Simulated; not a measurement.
## InSe (R3m): cost and accuracy of phonon frequencies

Which level is worth its cost for the vibrations of InSe (R3m)?

Calculated with an electronic-structure code; DFT PBEsol, scalar-relativistic, plane waves, PAW; PAW set soft_1, in the first sound run; inputs show where later runs differ.

This is a report of a sequence of runs, with most program output left out.

The database entry behind the starting cell differs from later determinations by our own check (c about 1.5 % long), so it need not match the best structure at ambient conditions.

In doubt: the program warns that the response may not be converged on this k-mesh (steps 4, 6), which bears on the force constants and all frequencies.

## Step 1: The starting structure

The structure is trigonal, space group R3m (No. 160). The conventional cell has a = 4.000 Å, b = 4.000 Å, c = 25.320 Å, α = 90.00°, β = 90.00°, γ = 120.00°. Nearest to In lie 3 Se at 2.64 Å and 1 In at 2.82 Å. In has 3 Se at 2.63 Å and 1 In at 2.82 Å nearest. Nearest to Se lie 3 In at 2.64 Å. Se has 3 In at 2.63 Å nearest. Farther neighbours and most contacts between anions are not listed.

## Step 2: Relaxation

Harmonic phonons are second derivatives at a point where the forces vanish, and they are wanted at zero stress, so atoms and cell are relaxed first.

Contents of input.yaml:

```yaml
crystal:
  lattice:
    - [2.0, 1.1547005384, 8.44]
    - [-2.0, 1.1547005384, 8.44]
    - [0.0, -2.3094010768, 8.44]
  atoms:
    - { symbol: In, position: [0.0, 0.0, 0.0] }
    - { symbol: In, position: [0.1114, 0.1114, 0.1114] }
    - { symbol: Se, position: [0.6165, 0.6165, 0.6165] }
    - { symbol: Se, position: [0.8281, 0.8281, 0.8281] }
kpoints:
  mp_grid: { grid: [9, 9, 9] }
hamiltonian:
  xc: pbesol
  pseudopotentials: { kind: paw, paw: { folder: soft_1 }, xc_functional: pbe }
scf:
  occupations: { method: gaussian, width: 0.02 }
output:
  forces: true
  stress: true
  eigenvalues: true
relax:
  adjacent_minimum: "off"
  f_tol: 0.005
  max_steps: 80
  cell: { stress_tol: 0.05 }
```

Run with:

```bash
$ dft run input.yaml --threads 4 --pin off --max-ram 16384MiB --backend cpu --events-out ev --progress --plain --runs-dir out
```

It took 61 s on 4 threads of Arm Neoverse V1, shared host; peak memory 0.59 GiB; 4 min of CPU time.

Step by step:

```
step  energy less that of the first step (eV)  largest force component (eV/Å)  pressure (GPa)  volume (Å³)
   1                                   0.0000                          0.3001            0.17       116.95
   2                                   0.0463                          0.9159            0.58       117.56
   3                                  -0.0059                          0.0333           -0.07       117.25
   4                                  -0.0061                          0.0125           -0.01       117.55
   5                                  -0.0062                          0.0009            0.00       117.32
  6*                                  -0.0062                          0.0009            0.00       117.32
```

Relaxation steps marked * repeat the geometry before them on a plane-wave basis chosen anew for their cell, so energy and pressure can jump there. Relaxation step 2 was tried and not accepted.

The run keeps the 6 symmetry operations that it works with, so distortions that break them were not tested.

```
conventional cell, symmetrised  before   after  change
                         a (Å)   4.000   4.009  +0.2 %
                         b (Å)   4.000   4.009  +0.2 %
                         c (Å)  25.320  25.282  -0.1 %
              volume (Å³/atom)   29.24   29.33  +0.3 %
```

The atoms that moved most (Å, as changes of fractional coordinates times the final cell):

```
atom     dx     dy      dz  length
 In2  0.000  0.000  -0.021   0.021
 In1  0.000  0.000   0.019   0.019
 Se3  0.000  0.000   0.010   0.010
 Se4  0.000  0.000  -0.009   0.009
```

This step gave:

```
pressure           : -0.004921 GPa
gap on the k-mesh  : 0.5753 eV
volume per atom    : 29.33 Å³
direct gap on mesh : 0.6009 eV
```

In this step the volume went from 29.24 to 29.33 Å³/atom.

## Step 3: Tight relaxation

Phonons need a cell at rest on their own settings, so the relaxation is repeated with tight tolerances on forces and stress, using the mesh and the filling of the phonon run that follows.

input.yaml, the sections that differ from step 2:

```yaml
crystal:
  lattice:
    - [2.0046434833, 1.1573814547, 8.4274074337]
    - [-2.0046434833, 1.1573814547, 8.4274074337]
    - [0.0, -2.3147629094, 8.4274074337]
  atoms:
    - { symbol: In, position: [0.0007530067, 0.0007530067, 0.0007530067] }
    - { symbol: In, position: [0.1105868179, 0.1105868179, 0.1105868179] }
    - { symbol: Se, position: [0.6169051857, 0.6169051857, 0.6169051857] }
    - { symbol: Se, position: [0.8277549896, 0.8277549896, 0.8277549896] }
scf:
  occupations: { method: fixed }
relax:
  adjacent_minimum: "off"
  f_tol: 0.001
  max_steps: 60
  cell: { stress_tol: 0.01 }
# kpoints, hamiltonian, output: as in step 2
```

Run time: 23 s. Hardware: 4 threads; peak memory 0.58 GiB.

Little changed from the start: no atom moved by 0.005 Å and no cell edge by 0.1 %.

The largest force component left is 0.89 meV/Å and the pressure is -0.005 GPa, within the tolerances set. The cell now holds 29.33 Å³/atom.

## Step 4: Phonons at this level, level PBEsol, PAW; PAW set soft 1

Phonons at the base level, against which the other rungs are read.

input.yaml: that of step 3 with these lines changed.

```diff
@@ -18,9 +18,7 @@
 output:
-  forces: true
-  stress: true
   eigenvalues: true
-relax:
-  adjacent_minimum: "off"
-  f_tol: 0.001
-  max_steps: 60
-  cell: { stress_tol: 0.01 }
+phonons:
+  method: dfpt
+  dielectric: true
+  rigid_motions: translations
+  raman: true
```

Run time: 34 min. Hardware: 4 threads; peak memory 4.3 GiB; 2.2 h of CPU time.

This step gave:

- sum-rule residual before enforcement: 1.07e-4 eV/Å²
- miss of the charge sum rule: 0.005318 e
- estimated error of the dielectric tensor: 0.04255
- estimated error of the Born charges: 0.01990 e
- point group: 3m
- highest optical mode at the zone centre (no LO-TO term): 223.2 cm⁻¹
- lowest optical zone-centre mode: 37.63 cm⁻¹
- mean high-frequency dielectric constant: 8.644
- largest Born charge (third of the trace): -1.985 e
- mean static dielectric constant: 11.14
- top of the zone-centre spectrum with the field: 223.2 cm⁻¹

Without the LO-TO term. Patterns of degenerate modes are one choice out of their space. The modes at Γ (shares of kinetic energy by element, %):

```
mode  frequency (cm⁻¹)  symmetry  In %  Se %
   1               0.0  acoustic    59    41
   2               0.0  acoustic    59    41
   3               0.0  acoustic    59    41
   4              37.6         E    62    38
   5              37.6         E    62    38
   6             107.5        A1    30    70
   7             170.0         E    38    62
   8             170.0         E    38    62
   9             172.8         E    41    59
  10             172.8         E    41    59
  11             188.1        A1    41    59
  12             223.2        A1    70    30
```

Displacements in mode 5 (37.6 cm⁻¹), the largest set to 1:
```
In1 -1.00  0.00  0.00
In2  1.00  0.00  0.00
Se3 -0.94  0.00  0.00
Se4  0.93  0.00  0.00
```

Displacements in mode 9 (172.8 cm⁻¹), the largest set to 1:
```
In1 -0.50  0.00  0.00
In2 -0.68  0.00  0.00
Se3  0.71  0.00  0.00
Se4  1.00  0.00  0.00
```

Optical modes at the zone centre, without and with the macroscopic field of the longitudinal modes; each column is sorted by frequency, so a row need not hold one and the same mode. Modes with and without the field, by row:

```
rank among optical modes  no field (cm⁻¹)  q along (1, 0, 0) (cm⁻¹)  q along (0, 0, 1) (cm⁻¹)
                       1             37.6                      37.6                      37.6
                       2             37.6                      37.6                      37.6
                       3            107.5                     107.5                     107.5
                       4              170                       170                       170
                       5              170                     170.1                       170
                       6            172.8                     172.8                     172.8
                       7            172.8                     188.1                     172.8
                       8            188.1                     204.9                     194.7
                       9            223.2                     223.2                     223.2
```

High-frequency dielectric tensor:

```
8.38 0.00 0.00
0.00 8.38 0.00
0.00 0.00 9.17
```

Born charge (rows field, columns displacement) (e), principal values of the symmetric part by kind of site:

```
atom  atoms with these values    low  middle   high   mean
 In1                        1   1.17    2.36   2.36   1.96
 In2                        1   1.11    2.40   2.40   1.97
 Se3                        1  -2.39   -2.39  -1.17  -1.98
 Se4                        1  -2.37   -2.37  -1.11  -1.95
```

In full for In1:

```
2.36 0.00 0.00
0.00 2.36 0.00
0.00 0.00 1.17
```

Transverse modes. Lines of the infrared spectrum (strongest = 100):

```
position (cm⁻¹)  label  relative intensity
             38      E                 0.0
            108     A1                 0.0
            170      E                 2.6
            173      E                 100
            188     A1                  12
            223     A1                 0.0
```

Activity x (w_L - w)^4 (n + 1)/w, 532 nm, 300 K; the tensors are static ones, while 532 nm light lies above the computed direct gap, where resonance would change the heights; modes without the macroscopic field alone. Lines of the Raman spectrum (strongest = 100):

```
position (cm⁻¹)  label  relative intensity
             38      E                  26
            108     A1                 100
            170      E                 5.6
            173      E                 0.1
            188     A1                 0.2
            223     A1                  17
```

Acoustic zeros apart, the lowest mode solved is real, 37.6 cm⁻¹.

The log warns of the k mesh: “the force constants stand on the 9×9×9 k-mesh, whose period is 8.82 times the interband length at k = (0.4444, 0.4444, 0.4444), direct gap 0.601 eV, under 14: take them and everything formed from them as unconverged”.

## Step 5: Relaxation at the next level

LDA is the simplest rung. It overbinds, so a smaller cell is to be expected. The cell is relaxed at this level first, starting from the base cell; the level goes from PBEsol, PAW; PAW set soft_1 to LDA, PAW; PAW set soft_1.

This step: DFT LDA, scalar-relativistic, plane waves, PAW; PAW set soft_1.

input.yaml, the sections that differ from step 4:

```yaml
hamiltonian:
  xc: lda
  pseudopotentials: { kind: paw, paw: { folder: soft_1 }, xc_functional: pbe }
output:
  forces: true
  stress: true
  eigenvalues: true
relax:
  adjacent_minimum: "off"
  f_tol: 0.001
  max_steps: 60
  cell: { stress_tol: 0.01 }
# crystal, kpoints, scf: as in step 4
# phonons: removed
```

Elapsed: 68 s, on 4 threads; peak memory 0.58 GiB; 4.5 min of CPU time.

Relaxation path:

```
step  energy less that of the first step (eV)  largest force component (eV/Å)  pressure (GPa)  volume (Å³)
   1                                   0.0000                          0.1495           -1.67       117.32
   2                                  -0.0174                          0.1371            1.15       109.84
   3                                  -0.0276                          0.0334           -0.01       111.01
   4                                  -0.0280                          0.0373           -0.07       111.81
   5                                  -0.0286                          0.0066            0.02       111.14
   6                                  -0.0286                          0.0011            0.00       111.16
   7                                  -0.0286                          0.0000            0.00       111.15
  8*                                  -0.0280                          0.0001            0.00       111.15
```

Relaxation steps marked * repeat the geometry before them on a plane-wave basis chosen anew for their cell, so energy and pressure can jump there.

The run keeps the 6 symmetry operations that it works with, so distortions that break them were not tested.

```
conventional cell, symmetrised  before   after  change
                         a (Å)   4.009   3.974  -0.9 %
                         b (Å)   4.009   3.974  -0.9 %
                         c (Å)  25.282  24.385  -3.5 %
              volume (Å³/atom)   29.33   27.79  -5.3 %
```

The atoms that moved most (Å, as changes of fractional coordinates times the final cell):

```
atom     dx     dy      dz  length
 Se3  0.000  0.000  -0.067   0.067
 Se4  0.000  0.000   0.066   0.066
 In2  0.000  0.000   0.032   0.032
 In1  0.000  0.000  -0.032   0.032
```

The relaxed structure:

```xyz
4
Lattice="1.9869 1.1471 8.1282 -1.9869 1.1471 8.1282 0.0000 -2.2942 8.1282" Properties=species:S:1:pos:R:3 pbc="T T T"
In    0.0000    0.0000   -0.0133
In    0.0000    0.0000    2.7290
Se    0.0000    0.0000   14.9759
Se    0.0000    0.0000   20.2510
```

This step gave:

```
pressure           : -0.001752 GPa
gap on the k-mesh  : 0.4624 eV
volume per atom    : 27.79 Å³
direct gap on mesh : 0.5481 eV
```

The volume is 27.79 Å³/atom, -5.3 % against the base level.

The cell shrank by 5.3 % in volume. First to last step the energy falls by 0.028 eV, across changes of basis; the largest move, 0.07 Å, is that of Se3 and 1 other atom alike.

## Step 6: Phonons at this level, level LDA, PAW; PAW set soft 1

Phonons at this level's own cell.

input.yaml, the sections that differ from step 5:

```yaml
crystal:
  lattice:
    - [1.9868731906, 1.1471217714, 8.1282474787]
    - [-1.9868731906, 1.1471217714, 8.1282474787]
    - [0.0, -2.2942435429, 8.1282474787]
  atoms:
    - { symbol: In, position: [-0.0005444004, -0.0005444004, -0.0005444004] }
    - { symbol: In, position: [0.1119137886, 0.1119137886, 0.1119137886] }
    - { symbol: Se, position: [0.6141513091, 0.6141513091, 0.6141513091] }
    - { symbol: Se, position: [0.8304793026, 0.8304793026, 0.8304793026] }
output:
  eigenvalues: true
phonons:
  method: dfpt
  dielectric: true
  rigid_motions: translations
# kpoints, hamiltonian, scf: as in step 5
# relax: removed
```

Wall time 9.9 min (4 threads); peak memory 3.3 GiB.

This step gave:

```
sum-rule residual before enforcement                    : 1.10e-4 eV/Å²
miss of the charge sum rule                             : 0.004681 e
estimated error of the dielectric tensor                : 0.07778
estimated error of the Born charges                     : 0.02972 e
highest optical mode at the zone centre (no LO-TO term) : 227.1 cm⁻¹
lowest optical zone-centre mode                         : 40.05 cm⁻¹
mean high-frequency dielectric constant                 : 10.35
largest Born charge (third of the trace)                : -2.038 e
mean static dielectric constant                         : 12.86
top of the zone-centre spectrum with the field          : 227.1 cm⁻¹
```

The highest optical mode at the zone centre (no LO-TO term) is 227.1 cm⁻¹, +3.9 cm⁻¹ against the base run, at a volume -5.3 % from the base. Acoustic zeros apart, the lowest mode solved is real, 40.0 cm⁻¹.

The log warns of the k mesh: “the force constants stand on the 9×9×9 k-mesh, whose period is 5.12 times the interband length at k = (0.4444, 0.4444, 0.4444), direct gap 0.548 eV, under 14: take them and everything formed from them as unconverged”.

## Step 7: Results

* highest optical mode at the zone centre (no LO-TO term), PBEsol, PAW; PAW set soft_1: 223 cm⁻¹
* highest optical mode at the zone centre (no LO-TO term), LDA, PAW; PAW set soft_1: 227 cm⁻¹

Across the rungs the highest optical mode at the zone centre (no LO-TO term) spans 223 cm⁻¹ (PBEsol, PAW; PAW set soft_1) to 227 cm⁻¹ (LDA, PAW; PAW set soft_1), a spread of 1.7 % of the base value, while the cell spans 27.79 (LDA, PAW; PAW set soft_1) to 29.33 Å³/atom (PBEsol, PAW; PAW set soft_1). The phonon runs cost from 38 min (LDA, PAW; PAW set soft_1) to 2.2 h (PBEsol, PAW; PAW set soft_1) of CPU time. The rungs differ in method, mesh or in what they compute (field response, Raman tensors), so these times are not like for like. The lowest optical mode at Γ spans 38 cm⁻¹ (PBEsol, PAW; PAW set soft_1) to 40 cm⁻¹ (LDA, PAW; PAW set soft_1). With the field response the log warns that the k mesh is coarse for the force constants too, so the frequencies may not be converged. The PAW files were made for PBE and serve the other functionals too. These are harmonic frequencies at zero temperature: anharmonic shifts, linewidths and thermal expansion are left out.

[Logs are printed without paths, hosts, clocks, repeated set-up lines and the standing remarks that a program may print on its own settings, such as how far it seeks lower states.]

[Hosts, paths, dates, database ids (printed as entryN), source tags and the programs' standing remarks are cut or masked in the printed files.]
